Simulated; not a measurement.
# Angle-resolved view of monolayer GaS, part 3 of 3

How far below the vacuum do the levels of monolayer GaS lie, and where along the normal do they sit?

DFT, PBEsol, plane-wave PAW, default files, scalar-relativistic (the session's first sound run).

So far: Starting point; The crystal that the slab is cut from; Relaxation; Bands by layer.

## Step 4: Bands by layer (continued)

From the valence-band maximum. The planar mean, electrostatic potential by z:

z (Å), planar mean, electrostatic potential (eV) and a bar from the least value:
```
      0.0       6.22 ##############################
      0.5       6.22 ##############################
      1.0       6.22 ##############################
      1.5       6.22 ##############################
      2.0       6.22 ##############################
      2.5       6.22 ##############################
      3.0       6.22 ##############################
      3.5       6.22 ##############################
      4.0       6.22 ##############################
      4.5       6.22 ##############################
      5.0       6.21 ##############################
      5.5       6.15 ##############################
      6.0       5.87 #############################
      6.5       4.53 ##########################
      7.0      -1.11 ##############
      7.5      -5.86 ####
      8.0      -7.79 
      8.5      -5.14 ######
      9.0      -2.95 ##########
      9.5       1.56 ####################
     10.0       2.47 ######################
     10.5      -1.78 #############
     11.0      -4.62 #######
     11.5      -7.10 #
     12.0      -6.66 ##
     12.5      -3.15 ##########
     13.0       3.49 ########################
     13.5       5.66 #############################
     14.0       6.10 ##############################
     14.5       6.20 ##############################
     15.0       6.22 ##############################
     15.5       6.22 ##############################
     16.0       6.22 ##############################
     16.5       6.22 ##############################
     17.0       6.22 ##############################
     17.5       6.22 ##############################
     18.0       6.22 ##############################
     18.5       6.22 ##############################
     19.0       6.22 ##############################
     19.5       6.22 ##############################
```

The intensity has structure finer than the step of the table below, so its rows give means over 1 eV, whole bins alone (the curve runs from -16.3 to 1.39 eV). Peaks (eV: height): S K-beta -2.0: 99.9; S K-beta, E along x -5.9: 32.5, -2.1: 84.5; S K-beta, E along y -5.9: 32.5, -2.1: 84.5; S K-beta, E along z -2.0: 133; S L2,3 -14.4: 30.1, -11.7: 99.9, -6.0: 15.6.

Shapes are the site's partial DOS without matrix elements, which overweights lines from ligand s bands. Table of intensity by emission energy less the core level's binding energy, zero at the valence-band maximum; means over each step; 7 of 10 lines; values in % of the unpolarised maximum:

| emission energy less the core level's binding energy (eV) | S K-beta | S K-beta, E along x | S K-beta, E along y | S K-beta, E along z | S L2,3 | Ga K-beta valence | Ga K-beta valence, E along x |
| --- | --- | --- | --- | --- | --- | --- | --- |
| -15 | 0.967 | 0.881 | 0.881 | 1.14 | 10.2 | 12.3 | 13.3 |
| -14 | 1.86 | 1.89 | 1.89 | 1.81 | 21.2 | 20.3 | 21.7 |
| -13 | 1.38 | 1.46 | 1.46 | 1.20 | 36.0 | 31.8 | 34.5 |
| -12 | 1.41 | 1.56 | 1.56 | 1.11 | 80.9 | 40.6 | 47.4 |
| -11 | 1.01 | 1.10 | 1.10 | 0.830 | 30.3 | 28.9 | 34.5 |
| -10 | 1.06 | 1.18 | 1.18 | 0.813 | 3.48 | 16.0 | 17.6 |
| -9 | 1.56 | 1.81 | 1.81 | 1.06 | 1.45 | 12.4 | 11.9 |
| -8 | 3.21 | 3.99 | 3.99 | 1.63 | 0.961 | 14.9 | 12.2 |
| -7 | 12.1 | 16.2 | 16.2 | 3.81 | 2.75 | 25.2 | 17.4 |
| -6 | 23.4 | 29.8 | 29.8 | 10.4 | 11.1 | 40.2 | 24.8 |
| -5 | 18.4 | 23.1 | 23.1 | 8.96 | 3.94 | 45.7 | 35.9 |
| -4 | 32.9 | 35.2 | 35.2 | 28.2 | 4.66 | 69.1 | 65.6 |
| -3 | 63.8 | 60.8 | 60.8 | 69.7 | 5.29 | 96.1 | 94.7 |
| -2 | 92.4 | 79.5 | 79.5 | 118 | 4.24 | 96.3 | 92.2 |
| -1 | 53.5 | 48.3 | 48.3 | 64.0 | 1.63 | 77.7 | 55.6 |
| 0 | 25.6 | 12.1 | 12.1 | 52.7 | 0.491 | 46.1 | 25.3 |

Sums over each group's atoms; left-over states aren't shared out by site. Site centres, by row:

| group | element | shell | occupied states | centre of occupied part (eV) | centre up to the window's top (eV) |
| --- | --- | --- | --- | --- | --- |
| layer 1 | S | 3s | 1.634 | -11.23 | -9.212 |
| layer 1 | S | 3p | 4.434 | -2.843 | -1.484 |
| layer 2 | Ga | 4s | 1.114 | -6.382 | -2.521 |
| layer 2 | Ga | 4p | 1.756 | -4.98 | 0.3062 |
| layer 2 | Ga | 3d | 9.987 | -14 | -13.99 |
| layer 3 | Ga | 4s | 1.114 | -6.382 | -2.521 |
| layer 3 | Ga | 4p | 1.756 | -4.98 | 0.3062 |
| layer 3 | Ga | 3d | 9.987 | -14 | -13.99 |
| other layers | S | 3s | 1.634 | -11.23 | -9.212 |
| other layers | S | 3p | 4.434 | -2.843 | -1.484 |

Window up to 6.1 eV. Shell moments, by row:

| element | shell | occupied states an atom | centre of occupied part (eV) | rms width of occupied part (eV) | centre up to the window's top (eV) | rms width up to the window's top (eV) |
| --- | --- | --- | --- | --- | --- | --- |
| S | 3s | 1.634 | -11.23 | 3.035 | -9.212 | 5.947 |
| S | 3p | 4.434 | -2.843 | 2.115 | -1.484 | 3.412 |
| Ga | 4s | 1.114 | -6.382 | 3.381 | -2.521 | 5.665 |
| Ga | 4p | 1.756 | -4.98 | 4.298 | 0.3062 | 5.717 |
| Ga | 3d | 9.987 | -14 | 0.823 | -13.99 | 0.9829 |

Shapes are the site's partial DOS without matrix elements, which overweights lines from ligand s bands. Emission peaks, by row:

| line | energy (eV) | height (%) |
| --- | --- | --- |
| S K-beta | -5.887 | 25.78 |
| S K-beta | -2.037 | 100 |
| S K-beta, E along x | -5.887 | 32.58 |
| S K-beta, E along x | -2.137 | 84.62 |
| S K-beta, E along y | -5.887 | 32.58 |
| S K-beta, E along y | -2.137 | 84.62 |
| S K-beta, E along z | -5.937 | 12.27 |
| S K-beta, E along z | -1.987 | 133.1 |
| S K-beta, E along z | -0.1873 | 68 |
| S L2,3 | -14.39 | 30.48 |
| S L2,3 | -11.69 | 100 |
| S L2,3 | -5.987 | 15.88 |
| S L2,3 | -3.387 | 8.878 |
| Ga K-beta valence | -11.99 | 41.85 |
| Ga K-beta valence | -2.487 | 100 |
| Ga K-beta valence, E along x | -11.89 | 49.2 |
| Ga K-beta valence, E along x | -2.487 | 100.3 |
| Ga K-beta valence, E along y | -11.89 | 49.2 |
| Ga K-beta valence, E along y | -2.487 | 100.3 |
| Ga K-beta valence, E along z | -12.49 | 29.29 |
| Ga K-beta valence, E along z | -5.837 | 75.65 |
| Ga K-beta valence, E along z | -2.937 | 100.3 |
| Ga K-beta valence, E along z | -1.037 | 125.5 |
| Ga L3-N1 | -12.59 | 22.66 |
| Ga L3-N1 | -6.087 | 100 |
| Ga L3-N1 | -3.537 | 28.3 |
| Ga L3-N1 | -1.037 | 19.21 |

Recipe: projected DOS times atomic cross section and asymmetry factor (linear light, 54.7° from the polarisation), occupied states only, Fermi edge at 300 K, a Lorentzian width of 0.1 eV growing by 0.03 eV per eV of binding energy, and a resolution of 0.15 eV. Each atom is damped by exp[−depth/(λ cos θ)], θ = 0° from the normal, λ from the universal curve. Curves are cut 10 eV under the photon energy, above any shell that the free atom's threshold puts out of reach, or at the lower edge of the window: 10.6 eV at 21.2 eV, 16.3 eV at 100 eV, 16.3 eV at 1486.7 eV, 16.3 eV at 5414.7 eV and 16.3 eV at 8047.8 eV. Matrix elements of the solid and inelastic losses aren't modelled, nor non-dipole terms, which matter above 3 keV.

Share of each shell in the spectrum's area (%), by photon energy:

| shell | 21.2 eV | 100 eV | 1486.7 eV | 5414.7 eV | 8047.8 eV |
| --- | --- | --- | --- | --- | --- |
| S 3s | 0.0 | 2.3 | 8.7 | 27.7 | 34.2 |
| S 3p | 90.8 | 6.8 | 6.2 | 6.1 | 5.2 |
| Ga 4s | 0.2 | 0.5 | 3.5 | 17.8 | 25.6 |
| Ga 4p | 9.0 | 0.2 | 2.0 | 4.5 | 4.8 |
| Ga 3d | 0.0 | 90.2 | 79.6 | 43.8 | 30.2 |

Cross sections used, in Mb an electron:

| shell | 21.2 eV | 100 eV | 1486.7 eV | 5414.7 eV | 8047.8 eV |
| --- | --- | --- | --- | --- | --- |
| S 3s | - | 0.12 | 9.8e-4 | 4.3e-5 | 1.5e-5 |
| S 3p | 1.1 | 0.13 | 2.5e-4 | 3.5e-6 | 8.4e-7 |
| Ga 4s | 0.0091 | 0.038 | 5.8e-4 | 4.1e-5 | 1.6e-5 |
| Ga 4p | 0.35 | 0.0097 | 2.1e-4 | 6.6e-6 | 1.9e-6 |
| Ga 3d | - | 0.81 | 0.0015 | 1.1e-5 | 2.2e-6 |

Regions along c: top from 11.0 to 16.1 Å, middle from 8.7 to 11.0 Å. The top region's edge passes close to a layer, so the weights are only a guide.

States with weight above 0.08 nearest the zero at K of the zone, within the window kept, -6.8 to 5.6 eV (levels that the program groups as degenerate share a row):

| E (eV) | weight, total | weight, top | weight, middle |
| --- | --- | --- | --- |
| -6.73 | 1.00 | 0.34 | 0.31 |
| -5.83 | 1.00 | 0.45 | 0.09 |
| -4.31 | 1.00 | 0.42 | 0.16 |
| -3.89 | 1.00 | 0.46 | 0.08 |
| -2.28 | 1.00 | 0.38 | 0.24 |
| -1.60 | 1.00 | 0.44 | 0.12 |
| -1.42 | 1.00 | 0.22 | 0.56 |
| 2.64 | 1.00 | 0.22 | 0.57 |
| 3.96 | 1.00 | 0.35 | 0.30 |
| 4.98 | 1.00 | 0.20 | 0.59 |

States with weight above 0.08 nearest the zero at Γ of the zone, within the window kept, -6.8 to 5.6 eV (levels that the program groups as degenerate share a row):

| E (eV) | weight, total | weight, top | weight, middle |
| --- | --- | --- | --- |
| -6.11 | 1.00 | 0.20 | 0.59 |
| -3.32 | 1.00 | 0.41 | 0.18 |
| -0.91 | 2.00 | 0.94 | 0.11 |
| -0.80 | 2.00 | 0.96 | 0.08 |
| -0.11 | 1.00 | 0.37 | 0.27 |
| 2.53 | 1.00 | 0.43 | 0.13 |
| 3.52 | 1.00 | 0.44 | 0.12 |
| 5.25 | 2.00 | 0.64 | 0.72 |

States with weight above 0.08 nearest the zero at M of the zone, within the window kept, -6.8 to 5.6 eV (levels that the program groups as degenerate share a row):

| E (eV) | weight, total | weight, top | weight, middle |
| --- | --- | --- | --- |
| -6.10 | 1.00 | 0.45 | 0.09 |
| -3.15 | 1.00 | 0.31 | 0.39 |
| -2.25 | 1.00 | 0.45 | 0.10 |
| -2.01 | 1.00 | 0.47 | 0.06 |
| -1.87 | 1.00 | 0.43 | 0.13 |
| -1.27 | 1.00 | 0.27 | 0.46 |
| 2.40 | 1.00 | 0.31 | 0.38 |
| 2.74 | 1.00 | 0.41 | 0.17 |
| 4.54 | 1.00 | 0.37 | 0.26 |
| 4.77 | 1.00 | 0.35 | 0.29 |

The largest force component on a free atom is 0.052 eV/Å, a little over the usual target of 0.03 eV/Å.

## Step 5: With spin–orbit coupling

This step: DFT, PBEsol, plane-wave PAW, default files, with spin-orbit coupling.

Spin–orbit coupling splits and shifts levels of heavy atoms, so the bands are solved again with spinors.

Input file input.yaml:

```yaml
crystal:
  lattice:
    - [3.5850000002, 0.0, 0.0]
    - [-1.7925000001, 3.1047010728, 0.0]
    - [0.0, 0.0, 19.65]
  atoms:
    - { symbol: S, position: [0.6666666667, 0.3333333333, 0.6163244512] }
    - { symbol: Ga, position: [0.3333333333, 0.6666666667, 0.5617081184] }
    - { symbol: Ga, position: [0.3333333333, 0.6666666667, 0.4382918816] }
    - { symbol: S, position: [0.6666666667, 0.3333333333, 0.3836755488] }
kpoints:
  mp_grid: { grid: [12, 12, 1] }
  band_path:
    path:
      - [0.3333333333333, 0.3333333333333, 0.0]
      - [0.0, 0.0, 0.0]
      - [0.5, 0.0, 0.0]
      - [0.3333333333333, 0.3333333333333, 0.0]
    npoints: 20
scf:
  occupations: { method: fermi_dirac, width: 0.02 }
  n_extra_bands: 16
hamiltonian:
  xc: pbesol
  pseudopotentials: { kind: paw_fr }
output:
  forces: true
  write_potential: true
  volumetric_format: []
  fatbands: true
magnetization:
  noncollinear: true
  spin_orbit: true
```

Command:

```bash
$ dft run input.yaml --threads 4 --pin off --max-ram 10240MiB --backend cpu --events-out ev --progress --plain --runs-dir out
```

Numbers of over 12 decimals in the logs are rounded to 6 here.

Output:

```text
[...]
non-collinear run that drives no moment, with spin-orbit: no starting moment large enough to seed its density (crystal.atoms[].spin), no starting occupations that ask for one, no magnetisation constraint and no magnetic field, so the semilocal B_xc is pinned to zero
Crystal: 4 atoms, lattice volume = 218.711 Å³
Basis set: ecut = 420 eV, 4187 PW (Γ), exchange–correlation on 48×48×270 points (8 copies of the dense FFT grid, shifted against one another)
Bands: 54, of which v1, the nominal top of the filled ones, is band 38 counted from 1 (37 counted from 0)
Symmetry: 12 space group operations + 12 with time reversal
[...]
k-points: 19 of 144 (time reversal used)
Projection manifold: j_resolved (fully-relativistic pseudo-atomic orbitals)
[...]
SCF iter   1: F=—  HF=-9259.434406 eV  |F-HF|=—  |Δ(HF+E_count)|=         —  Δρ=2.53e-2  dr2=1.60e0  dr2_m=0.00e0 (ungated)  ethr=3.10e-3  |M|=0.00e0 ∫|m|=0.00e0 μB  |m|>n=0.0e0 m-floor=0.0e0 τ_xc=0.0e0  β_m=0.30  ⟨swp⟩=8.3  Hψ=5705  notcnv=0  defer=46
[...]
spin=Noncollinear: Resta preconditioning applied to the charge; magnetization (m_x, m_y, m_z) channels mix plain (no charge-response kernel on spin).
SCF iter   2: F=—  HF=-9259.091056 eV  |F-HF|=—  |Δ(HF+E_count)|=   3.43e-1  Δρ=1.65e-2  dr2=5.11e-1  dr2_m=0.00e0 (ungated)  ethr=3.10e-3  |M|=0.00e0 ∫|m|=0.00e0 μB  |m|>n=0.0e0 m-floor=0.0e0 τ_xc=0.0e0  β_m=0.46  ⟨swp⟩=3.0  Hψ=1589  notcnv=0  defer=216
[...]
SCF iter   9: F=-9258.972644 eV  HF=-9258.972644 eV  |F-HF|=5.89e-10  |Δ(HF+E_count)|=   1.49e-7  Δρ=6.23e-7  dr2=8.70e-10  dr2_m=0.00e0 (ungated)  ethr=2.63e-10  |M|=0.00e0 ∫|m|=0.00e0 μB  |m|>n=0.0e0 m-floor=0.0e0 τ_xc=0.0e0  ⟨swp⟩=21.1  Hψ=9664  notcnv=0
SCF 1 converged in 9 iterations: F = -9258.972644 eV  dr2 = 8.70e-10
[...]
SCF converged after 9 iterations
Magnetization: |M| = 0.0000 μB,  M = (+0.0000, +0.0000, +0.0000) μB
Absolute magnetization: 0.0000 μB (∫|m|)
  site 0: m = (+0.0000, +0.0000, +0.0000) μB, |m| = 0.0000 μB  (R = 0.96 Å)
  site 1: m = (+0.0000, +0.0000, +0.0000) μB, |m| = 0.0000 μB  (R = 0.96 Å)
  site 2: m = (+0.0000, +0.0000, +0.0000) μB, |m| = 0.0000 μB  (R = 0.96 Å)
  site 3: m = (+0.0000, +0.0000, +0.0000) μB, |m| = 0.0000 μB  (R = 0.96 Å)
Free energy (F): -9258.972644 eV
[...]
Internal energy: -9258.972644 eV  (E = F + TS)
E sigma→0 (E₀):  -9258.972644 eV
Fermi energy:    -0.356682 eV
[...]
--- Forces (eV/Å), atoms counted from 1 ---
  atom   1  S      0.00000000     0.00000000     0.05047486
  atom   2  Ga     0.00000000    -0.00000000     0.02999995
  atom   3  Ga     0.00000000    -0.00000000    -0.02999995
  atom   4  S      0.00000000     0.00000000    -0.05047486
  max |Σ_I F_I| component: 7.86e-17 eV/Å
--- Band table (eV; the first three rows and the last of 19) ---
  k-point 0: bands = [... 34 lower, -2.3383, -2.3383, -1.6801, -1.6801, 0.9607, 0.9607, 1.9442, 1.9442, ... 12 higher]
  k-point 1: bands = [... 34 lower, -2.4752, -2.4752, -1.6087, -1.6087, 1.3822, 1.3822, 2.3348, 2.3348, ... 12 higher]
  k-point 2: bands = [... 34 lower, -2.7357, -2.7357, -1.5731, -1.5731, 1.9530, 1.9530, 2.1918, 2.1918, ... 12 higher]
  k-point 18: bands = [... 34 lower, -3.1779, -3.1635, -3.0028, -2.9833, 1.0640, 1.0831, 2.3730, 2.3997, ... 12 higher]
```

Elapsed: 79 s, on 4 threads of Arm Neoverse V1, shared host; peak memory 1.3 GiB; 5.1 min of CPU time.

Numbers from this step:

```yaml
free_energy: -9258.9726 eV
fermi_energy: -0.3567 eV
gap_on_the_k_mesh: 2.397 eV
gap_on_the_path: 2.395 eV
least_direct_gap_on_the_path: 2.641 eV
valence_top_on_path: 0.0017 eV
ionisation_potential_upper_face: 6.219 eV
ionisation_potential_lower_face: 6.219 eV
```

Electronic bands along the path, in eV, zero at the valence-band maximum; v1 is the highest filled band, c1 the lowest empty one:

| point | v4 | v3 | v2 | v1 | c1 | c2 | c3 | c4 |
| --- | --- | --- | --- | --- | --- | --- | --- | --- |
| K | -1.61 | -1.60 | -1.44 | -1.42 | 2.63 | 2.65 | 3.94 | 3.97 |
| halfway | -2.09 | -2.08 | -0.18 | -0.17 | 3.65 | 3.66 | 4.02 | 4.05 |
| Γ | -0.77 | -0.77 | -0.11 | -0.11 | 2.53 | 2.53 | 3.51 | 3.51 |
| halfway | -1.48 | -1.48 | -0.12 | -0.12 | 3.08 | 3.08 | 3.52 | 3.52 |
| M | -1.87 | -1.87 | -1.27 | -1.27 | 2.40 | 2.40 | 2.74 | 2.74 |
| halfway | -1.72 | -1.70 | -1.27 | -1.26 | 2.90 | 2.91 | 3.53 | 3.55 |
| K | -1.61 | -1.60 | -1.44 | -1.42 | 2.63 | 2.65 | 3.94 | 3.97 |

Side by side:

| quantity | this run | base run | difference |
| --- | --- | --- | --- |
| ionisation potential, upper face (eV) | 6.2192 | 6.2218 | -0.00260 |
| upper vacuum level less the lowest empty level (Kohn–Sham affinity) (eV) | 3.8221 | 3.8225 | -4.0e-4 |
| gap on the k-mesh (eV) | 2.3971 | 2.3992 | -0.00212 |

On this path the gap is indirect, 2.40 eV, with the valence top between K and Γ and the conduction bottom at M. The least direct gap is 2.64 eV.

## Step 6: Summary of results

```yaml
ionisation_potential: 6.22 eV
electron_affinity_kohn_sham: 3.82 eV
```

The valence top of monolayer GaS lies 6.22 eV below the vacuum and the lowest empty level 3.82 eV without spin–orbit coupling (6.22 and 3.82 eV with it). The gap on the path is indirect, from a point between K and Γ to M; with spin–orbit coupling it is indirect, from a point between K and Γ to M, 2.40 eV. The scalar-relativistic gap is 0.94 eV wider than in the crystal as given, the usual direction, since the bands that disperse along the stacking narrow in few sheets; relaxation of the sheet may add to it. At 21.2 eV the valence spectrum has its highest listed peaks within 10.2 eV at 1.3 eV (S 3p), 1.9 eV (S 3p), 2.2 eV (S 3p), 2.9 eV (S 3p) and 3.4 eV (S 3p). At 1486.7 eV the valence spectrum has its highest listed peaks within 13 eV at 1.9 eV (S 3p), 2.2 eV (S 3p), 3.4 eV (mixed, S 3p leading), 5.9 eV (mixed, Ga 4s leading) and 11.7 eV (S 3s), and the deeper Ga 3d line at 14.1 eV is higher still (without the spin–orbit splitting that a measurement shows). The shell named is the one with most of the intensity, cross sections included, not always the one with most states there. In the main run, from 1486.7 eV towards hard X-rays the S 3s share grows by 25 points, as its cross section falls more slowly with photon energy than those of the shells it gains on. With spin-orbit coupling on, the ionisation potential stays within 0.02 eV. The in-plane lattice is the parent's, not this functional's own, and band edges are sensitive to such strain. Semilocal functionals put filled localised shells such as Ga 3d too near the top of the filled states. The affinity uses the Kohn–Sham gap, which is too small, so the true affinity is lower and the true ionisation potential usually higher.

[Logs are printed without paths, hosts, clocks, repeated set-up lines and the standing remarks that a program may print on its own settings, such as how far it seeks lower states.]

[Hosts, paths, dates, database ids (printed as entryN), source tags and the programs' standing remarks are cut or masked in the printed files.]

[Maps of the electrostatic potential energy from the program leave out the sawtooth potential of an applied field or a dipole correction, so their vacuum need not be flat; work functions include it.]
